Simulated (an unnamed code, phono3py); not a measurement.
# Scattering channels in CeO2 (Fm-3m), one at a time, part 4 of 5

Aim: with force constants in hand, see how mesh, solver, isotopes and boundaries change the conductivity of CeO2.

Experimental results on record:
- thermal conductivity 10.8 W/m/K near room temperature (given in “Predicting the lattice thermal conductivity of solids by solving the Boltzmann transport equation: AFLOW - AAPL an automated, accurate and efficient framework”, 2017, arXiv:1611.05481)

phono3py 4.10.0; DFT PBEsol, scalar-relativistic, plane waves, PAW; phono3py on the unnamed code's force constants.

So far, κ at 300 K (W/m/K): step 2 (relaxation-time solution) 15.8; step 13 (boundary mean free path 10 micrometre) 15.7; step 14 (q-mesh of the transport sums 15×15×15, solver LBTE) 15.6; step 15 (solver RTA with coherences (SMM19)) 16.2; step 16 (delta function Gaussian, sigma 0.1 THz) 15.9.

## Step 17: Gaussian smearing, third order supercell 3×3×3, supercell 6×6×6 (run 2)

A Gaussian replaces the tetrahedron method for energy conservation; its width must match the mesh.

phono3py.yaml reads:

```yaml
phono3py:
  version: "4.10.0"
  frequency_unit_conversion_factor: 15.633302
  symmetry_tolerance: 1.00000e-05

physical_unit:
  atomic_mass: "AMU"
  length: "angstrom"

space_group:
  type: "Fm-3m"
  number: 225
  Hall_symbol: "-F 4 2 3"

primitive_matrix:
- [  1.000000000000000,  0.000000000000000,  0.000000000000000 ]
- [  0.000000000000000,  1.000000000000000,  0.000000000000000 ]
- [  0.000000000000000,  0.000000000000000,  1.000000000000000 ]

supercell_matrix:
- [   3,   0,   0 ]
- [   0,   3,   0 ]
- [   0,   0,   3 ]

# [primitive_cell block left out]
unit_cell:
  lattice:
  - [     0.000000000000000,     2.699017336500000,     2.699017336500000 ] # a
  - [     2.699017336500000,     0.000000000000000,     2.699017336500000 ] # b
  - [     2.699017336500000,     2.699017336500000,     0.000000000000000 ] # c
  points:
  - symbol: Ce # 1
    coordinates: [  0.000000000000000,  0.000000000000000,  0.000000000000000 ]
    mass: 140.116000
    reduced_to: 1
  - symbol: O # 2
    coordinates: [  0.250000000000000,  0.250000000000000,  0.250000000000000 ]
    mass: 15.999000
    reduced_to: 2
  - symbol: O # 3
    coordinates: [  0.750000000000000,  0.750000000000000,  0.750000000000000 ]
    mass: 15.999000
    reduced_to: 3

# [supercell block left out]
phonon_supercell_matrix:
- [   6,   0,   0 ]
- [   0,   6,   0 ]
- [   0,   0,   6 ]

# [phonon_primitive_cell block left out]
# [phonon_supercell block left out]
nac:
  born_effective_charge:
  - # 1 (Ce)
    - [  5.766120344820977,  0.000000000000000,  0.000000000000000 ]
    - [  0.000000000000000,  5.766120344820977,  0.000000000000000 ]
    - [  0.000000000000000,  0.000000000000000,  5.766120344820977 ]
  - # 2 (O)
    - [ -2.883060172410489,  0.000000000000000,  0.000000000000000 ]
    - [  0.000000000000000, -2.883060172410489,  0.000000000000000 ]
    - [  0.000000000000000,  0.000000000000000, -2.883060172410489 ]
  - # 3 (O)
    - [ -2.883060172410489,  0.000000000000000,  0.000000000000000 ]
    - [  0.000000000000000, -2.883060172410489,  0.000000000000000 ]
    - [  0.000000000000000,  0.000000000000000, -2.883060172410489 ]
  dielectric_constant:
    - [  7.752412406633423,  0.000000000000000,  0.000000000000000 ]
    - [  0.000000000000000,  7.752412406633423,  0.000000000000000 ]
    - [  0.000000000000000,  0.000000000000000,  7.752412406633423 ]
  unit_conversion_factor: 14.399645
```

Command:

```console
phono3py phono3py.yaml --mesh 19 19 19 --br --isotope --sigma 1 --ts 100 300 600
```

Log:

```text
[banner, memory and clock lines left out]
Rust backend (phonors) using rayon (16 threads).
Running in phono3py.load mode.
Spglib version 2.8.0
----------------------------- General settings -----------------------------
Run mode: conductivity-RTA
HDF5 data compression filter: gzip
Crystal structure was read from "phono3py.yaml".
Supercell (dim): [3 3 3]
Phonon supercell (dim-fc2): [6 6 6]
Primitive matrix:
  [1. 0. 0.]
  [0. 1. 0.]
  [0. 0. 1.]
Spacegroup: Fm-3m (225)
Use -v option to watch primitive cell, unit cell, and supercell structures.
[...]
13.873   (   2.447    2.554   -0.000)    3.538
  16.687   (   2.585   -1.617    0.000)    3.049
=================== End of collection of collisions ===================
----------- Thermal conductivity (W/m-k) for sigma=1.0 -----------
#  T(K)        xx         yy         zz         yz         xz         xy
  100.0      66.814     66.814     66.814     -0.000      0.000      0.000
  300.0      16.197     16.197     16.197     -0.000      0.000      0.000
  600.0       7.931      7.931      7.931     -0.000      0.000      0.000

Thermal conductivity related properties and sigma 1.0
were written into "kappa-m191919-s1.hdf5".
Summary of calculation was written in "phono3py.yaml".
```

Elapsed: 80 s, on 16 threads of Arm Neoverse N1, shared host; peak memory 0.49 GiB; 19 min of CPU time.

Numbers from this step:

```yaml
kappa_at_300_k: 16.2 W/m/K
kappa_xx_yy_zz_at_300_k: 16.2, 16.2, 16.2 W/m/K
```

With a width of 1 THz κ at 300 K is 16.2 W/(m K), +2.7 % from the tetrahedron value.

## Step 18: Two-phonon phase space, third order supercell 3×3×3, supercell 6×6×6

The two-phonon density of states counts the channels open to a mode, without matrix elements.

phono3py.yaml is that of step 17.

Command:

```console
phono3py phono3py.yaml --mesh 23 23 23 --jdos --gp 0 --num-freq-points 80
```

Log:

```text
[banner, memory and clock lines left out]
Rust backend (phonors) using rayon (16 threads).
Running in phono3py.load mode.
Spglib version 2.8.0
----------------------------- General settings -----------------------------
Run mode: jdos
HDF5 data compression filter: gzip
Crystal structure was read from "phono3py.yaml".
Supercell (dim): [3 3 3]
Phonon supercell (dim-fc2): [6 6 6]
Primitive matrix:
  [1. 0. 0.]
  [0. 1. 0.]
  [0. 0. 1.]
Spacegroup: Fm-3m (225)
Use -v option to watch primitive cell, unit cell, and supercell structures.
NAC parameters were read from "phono3py.yaml".
fc3 was read from "fc3.hdf5".
fc2 was read from "fc2.hdf5".
----------------------------- Force constants ------------------------------
Max drift of fc3: -0.00000000 (xzx) -0.00000000 (xzx) -0.00000000 (xxz)
Max drift of fc2: -0.00000000 (zz) -0.00000000 (zz)
--------------------------- Calculation settings ---------------------------
Non-analytical term correction (NAC): True
NAC unit conversion factor:  14.39964
BZ integration: Tetrahedron-method
Cutoff frequency: 0.01
Number of frequency sampling points: 80
Mesh sampling: [ 23 23 23 ]
Generating grid system ... [ 23 23 23 ]
  PRB 50, 13035(R) (1994), PRB 55, 10355 (1997)
  G-cutoff distance: 1.22, Number of G-points: 307, Lambda: 0.35
--------------------------------- Joint DOS ---------------------------------
Running harmonic phonon calculations...
======================= Grid point 0 (1/1) =======================
q-point: ( 0.00  0.00  0.00)
Number of triplets: 364
Frequency
  -0.000
  -0.000
  -0.000
   8.300
   8.300
   8.300
  13.025
  13.025
  13.025
Tetrahedron method is used.
Calculations at 80 frequency points are divided into 8 batches.
1/8: [ 1  2  3  4  5  6  7  8  9 10]
2/8: [11 12 13 14 15 16 17 18 19 20]
3/8: [21 22 23 24 25 26 27 28 29 30]
4/8: [31 32 33 34 35 36 37 38 39 40]
5/8: [41 42 43 44 45 46 47 48 49 50]
6/8: [51 52 53 54 55 56 57 58 59 60]
7/8: [61 62 63 64 65 66 67 68 69 70]
8/8: [71 72 73 74 75 76 77 78 79 80]
JDOS is written into "jdos-m232323-g0.dat".
```

The job ended after 7.3 s (16 threads; peak memory 0.49 GiB; 10 s of CPU time).

Joint density of states at Gamma against frequency; read off at these points:

| frequency (THz) | absorption class (1/THz) | decay class (1/THz) |
| --- | --- | --- |
| 0.0 | 0.0475 | 0 |
| 0.9 | 7.38 | 0.00413 |
| 1.8 | 6.39 | 0.0282 |
| 2.2 | 8.33 | 0.0437 |
| 2.6 | 7.34 | 0.0659 |
| 3.1 | 9.32 | 0.0902 |
| 3.9 | 7.90 | 0.161 |
| 4.8 | 7.41 | 0.265 |
| 5.7 | 6.60 | 0.434 |
| 6.5 | 6.56 | 0.776 |
| 7.4 | 5.04 | 1.50 |
| 8.3 | 3.89 | 1.25 |
| 8.7 | 4.80 | 1.36 |
| 9.2 | 3.78 | 1.58 |
| 9.6 | 5.11 | 3.16 |
| 10.0 | 3.47 | 2.20 |
| 11.3 | 1.64 | 3.60 |
| 12.2 | 1.46 | 3.69 |
| 13.1 | 1.71 | 4.08 |
| 14.0 | 0.323 | 4.45 |
| 14.8 | 0.0742 | 4.96 |
| 15.7 | 0 | 5.23 |
| 16.6 | 0 | 5.16 |
| 17.9 | 0 | 3.57 |
| 18.8 | 0 | 4.40 |
| 19.6 | 0 | 4.29 |
| 20.5 | 0 | 5.38 |
| 21.4 | 0 | 6.00 |
| 22.3 | 0 | 2.91 |
| 23.1 | 0 | 2.83 |
| 24.4 | 0 | 2.97 |
| 25.3 | 0 | 2.97 |
| 26.2 | 0 | 3.07 |
| 27.1 | 0 | 1.31 |
| 27.9 | 0 | 1.03 |
| 28.8 | 0 | 1.39 |
| 29.7 | 0 | 1.37 |
| 30.6 | 0 | 0.207 |
| 31.9 | 0 | 0.495 |
| 32.7 | 0 | 0.364 |
| 33.6 | 0 | 0.242 |
| 34.5 | 0 | 0 |

Distinct peaks of the joint density of states at Gamma (absorption class) stand at 3.1, 9.6 and 12.7 THz; the one at 3.06 THz is strongest.

## Step 19: Without the dipole term, third order supercell 3×3×3, supercell 6×6×6

Dropping the dipole term tests how much its part of the interpolation matters for κ.

phono3py.yaml is that of step 18.

Command:

```console
phono3py phono3py.yaml --mesh 19 19 19 --br --isotope --nonac --ts 100 300 600
```

Log:

```text
Rust backend (phonors) using rayon (16 threads).
Running in phono3py.load mode.
Spglib version 2.8.0
----------------------------- General settings -----------------------------
Run mode: conductivity-RTA
HDF5 data compression filter: gzip
Crystal structure was read from "phono3py.yaml".
Supercell (dim): [3 3 3]
Phonon supercell (dim-fc2): [6 6 6]
Primitive matrix:
  [1. 0. 0.]
  [0. 1. 0.]
  [0. 0. 1.]
Spacegroup: Fm-3m (225)
Use -v option to watch primitive cell, unit cell, and supercell structures.
fc3 was read from "fc3.hdf5".
fc2 was read from "fc2.hdf5".
----------------------------- Force constants ------------------------------
Max drift of fc3: -0.00000000 (xzx) -0.00000000 (xzx) -0.00000000 (xxz)
Max drift of fc2: -0.00000000 (zz) -0.00000000 (zz)
--------------------------- Calculation settings ---------------------------
BZ integration: Tetrahedron-method
Temperature:  100.0  300.0  600.0
Cutoff frequency: 0.01
Mesh sampling: [ 19 19 19 ]
Generating grid system ... [ 19 19 19 ]
fc3-r2q-transformation over three atoms: True
--------------------------- Phonon calculations ----------------------------
Running harmonic phonon calculations...
-------------------- Lattice thermal conductivity (RTA) --------------------
Running heat capacity calculations...
Running velocity calculations...
Running isotope scattering calculations with tetrahedron method...
======================= Grid point 0 (1/220) =======================
q-point: ( 0.00  0.00  0.00)
Boundary mean free path (millimeter): 1000.000
Mass variance parameters: 2.25e-05 3.36e-05 3.36e-05
Number of triplets: 220
Frequency     group velocity (x, y, z)     |gv|
  -0.000   (   0.000    0.000    0.000)    0.000
  -0.000   (   0.000    0.000    0.000)    0.000
  -0.000   (   0.000    0.000    0.000)    0.000
   8.300   (   0.000    0.000    0.000)    0.000
   8.300   (   0.000    0.000    0.000)    0.000
   8.300   (   0.000    0.000    0.000)    0.000
  13.025   (   0.000    0.000    0.000)    0.000
  13.025   (   0.000    0.000    0.000)    0.000
  13.025   (   0.000    0.000    0.000)    0.000
======================= Grid point 1 (2/220) =======================
q-point: ( 0.05  0.00  0.00)
Boundary mean free path (millimeter): 1000.000
Mass variance parameters: 2.25e-05 3.36e-05 3.36e-05
Number of triplets: 670
Frequency     group velocity (x, y, z)     |gv|
   0.636   ( -21.403   21.403   21.403)   37.072
   0.636   ( -21.403   21.403   21.403)   37.072
   1.024   ( -34.695   34.695   34.695)   60.094
   8.348   (  -2.932    2.932    2.932)    5.078
   8.348   (  -2.932    2.932    2.932)    5.078
   9.992   ( -98.905   98.905   98.905)  171.308
  12.995   (   2.035   -2.035   -2.035)    3.525
[...]
[217 grid points left out]
======================= Grid point 1647 (220/220) =======================
q-point: (-0.26  0.47  0.21)
Boundary mean free path (millimeter): 1000.000
Mass variance parameters: 2.25e-05 3.36e-05 3.36e-05
Number of triplets: 1810
Frequency     group velocity (x, y, z)     |gv|
[...]
5.742   (  -0.748   28.595   -0.000)   28.604
   5.940   (  12.647  -22.328    0.000)   25.660
   6.102   (  -4.831    5.371   -0.000)    7.224
   6.438   ( -20.591   -9.985   -0.000)   22.884
  10.597   (   0.919   48.731   -0.000)   48.740
  11.065   (  -1.507  -44.854    0.000)   44.879
  13.830   (   2.113    2.311   -0.000)    3.131
  16.651   (   2.383   -2.067    0.000)    3.155
=================== End of collection of collisions ===================
----------- Thermal conductivity (W/m-k) with tetrahedron method -----------
#  T(K)        xx         yy         zz         yz         xz         xy
  100.0      63.149     63.149     63.149     -0.000      0.000      0.000
  300.0      16.054     16.054     16.054     -0.000      0.000      0.000
  600.0       7.955      7.955      7.955     -0.000      0.000      0.000

Thermal conductivity related properties were written into
"kappa-m191919.hdf5".
Summary of calculation was written in "phono3py.yaml".
```

Elapsed: 87 s, on 16 threads; peak memory 0.49 GiB.

Numbers from this step:

```
κ at 300 K            : 16.05 W/m/K
κ xx, yy, zz at 300 K : 16.05, 16.05, 16.05 W/m/K
```

W/m/K. Kappa, by row:

| T (K) | xx | yy | zz | yz | xz | xy |
| --- | --- | --- | --- | --- | --- | --- |
| 100 | 63.15 | 63.15 | 63.15 | 0 | 0 | 0 |
| 300 | 16.05 | 16.05 | 16.05 | 0 | 0 | 0 |
| 600 | 7.955 | 7.955 | 7.955 | 0 | 0 | 0 |

κ at 300 K goes from 15.8 to 16.1 W/(m K). Only the interpolation between the solved wavevectors changes, and the fewer these are, the more it matters.

## Step 20: A changed mass, third order supercell 3×3×3, supercell 6×6×6

Changing one mass at fixed force constants separates the effect of mass from that of bonding.

phono3py.yaml is that of step 19.

Command:

```console
phono3py phono3py.yaml --mesh 19 19 19 --br --mass 112.093 15.999 15.999 --ts 100 300 600
```

Log:

```text
[banner, memory and clock lines left out]
Rust backend (phonors) using rayon (16 threads).
Running in phono3py.load mode.
Spglib version 2.8.0
----------------------------- General settings -----------------------------
Run mode: conductivity-RTA
HDF5 data compression filter: gzip
Crystal structure was read from "phono3py.yaml".
Supercell (dim): [3 3 3]
Phonon supercell (dim-fc2): [6 6 6]
Primitive matrix:
  [1. 0. 0.]
  [0. 1. 0.]
  [0. 0. 1.]
Spacegroup: Fm-3m (225)
Use -v option to watch primitive cell, unit cell, and supercell structures.
NAC parameters were read from "phono3py.yaml".
fc3 was read from "fc3.hdf5".
fc2 was read from "fc2.hdf5".
----------------------------- Force constants ------------------------------
Max drift of fc3: -0.00000000 (xzx) -0.00000000 (xzx) -0.00000000 (xxz)
Max drift of fc2: -0.00000000 (zz) -0.00000000 (zz)
--------------------------- Calculation settings ---------------------------
Non-analytical term correction (NAC): True
NAC unit conversion factor:  14.39964
BZ integration: Tetrahedron-method
Temperature:  100.0  300.0  600.0
Cutoff frequency: 0.01
Mesh sampling: [ 19 19 19 ]
Generating grid system ... [ 19 19 19 ]
fc3-r2q-transformation over three atoms: True
--------------------------- Phonon calculations ----------------------------
  PRB 50, 13035(R) (1994), PRB 55, 10355 (1997)
  G-cutoff distance: 1.22, Number of G-points: 307, Lambda: 0.35
Running harmonic phonon calculations...
-------------------- Lattice thermal conductivity (RTA) --------------------
Running heat capacity calculations...
Running velocity calculations...
======================= Grid point 0 (1/220) =======================
q-point: ( 0.00  0.00  0.00)
Boundary mean free path (millimeter): 1000.000
Number of triplets: 220
Frequency     group velocity (x, y, z)     |gv|
  -0.000   (   0.000    0.000    0.000)    0.000
  -0.000   (   0.000    0.000    0.000)    0.000
  -0.000   (   0.000    0.000    0.000)    0.000
   8.491   (   0.000    0.000    0.000)    0.000
   8.491   (   0.000    0.000    0.000)    0.000
   8.491   (   0.000    0.000    0.000)    0.000
  13.025   (   0.000    0.000    0.000)    0.000
  13.025   (   0.000    0.000    0.000)    0.000
  13.025   (   0.000    0.000    0.000)    0.000
======================= Grid point 1 (2/220) =======================
q-point: ( 0.05  0.00  0.00)
Boundary mean free path (millimeter): 1000.000
Number of triplets: 670
Frequency     group velocity (x, y, z)     |gv|
   0.690   ( -23.321   23.321   23.321)   40.393
   0.690   ( -23.321   23.321   23.321)   40.393
   1.125   ( -38.160   38.160   38.160)   66.094
   8.509   (  -1.280    1.280    1.280)    2.216
   8.509   (  -1.280    1.280    1.280)    2.216
  12.994   (   2.098   -2.098   -2.098)    3.634
  12.994   (   2.098   -2.098   -2.098)    3.634
[...]
[217 grid points left out]
======================= Grid point 1647 (220/220) =======================
q-point: (-0.26  0.47  0.21)
Boundary mean free path (millimeter): 1000.000
Number of triplets: 1810
Frequency     group velocity (x, y, z)     |gv|
[...]
6.061   (  -1.596    9.766   -0.000)    9.895
   6.308   (  -2.909  -12.647    0.000)   12.977
   6.425   (  -0.530   30.792   -0.000)   30.797
   6.766   (  -9.138  -26.699    0.000)   28.220
  10.592   (   1.131   47.064   -0.000)   47.078
  11.057   (  -2.631  -44.435    0.000)   44.512
  13.874   (   2.328    2.555   -0.000)    3.457
  16.687   (   2.498   -1.596    0.000)    2.964
=================== End of collection of collisions ===================
----------- Thermal conductivity (W/m-k) with tetrahedron method -----------
#  T(K)        xx         yy         zz         yz         xz         xy
  100.0      70.869     70.869     70.869     -0.000      0.000      0.000
  300.0      16.827     16.827     16.827     -0.000      0.000      0.000
  600.0       8.214      8.214      8.214     -0.000      0.000      0.000

Thermal conductivity related properties were written into
"kappa-m191919.hdf5".
Summary of calculation was written in "phono3py.yaml".
```

The job ended after 82 s (16 threads; peak memory 0.49 GiB; 19 min of CPU time).

This step gave:

```yaml
kappa_at_300_k: 16.83 W/m/K
kappa_xx_yy_zz_at_300_k: 16.83, 16.83, 16.83 W/m/K
```

W/m/K. Kappa, by row:

| T (K) | xx | yy | zz | yz | xz | xy |
| --- | --- | --- | --- | --- | --- | --- |
| 100 | 70.87 | 70.87 | 70.87 | 0 | 0 | 0 |
| 300 | 16.83 | 16.83 | 16.83 | 0 | 0 | 0 |
| 600 | 8.214 | 8.214 | 8.214 | 0 | 0 | 0 |

Without isotope scattering in either run, κ at 300 K goes from 15.8 to 16.8 W/(m K).

(Continued in part 5 of 5.)

[Logs are printed without paths, hosts, clocks, repeated set-up lines and the standing remarks that a program may print on its own settings, such as how far it seeks lower states.]

[Hosts, paths, dates, database ids (printed as entryN), source tags and the programs' standing remarks are cut or masked in the printed files.]

[A step with changed settings may run another functional than the one named; its input shows which.]

[Pressures of single members of a volume series are the stress at the run's cutoff; with an incomplete basis they can lie off −dE/dV of the same runs, and they are not shown converged.]
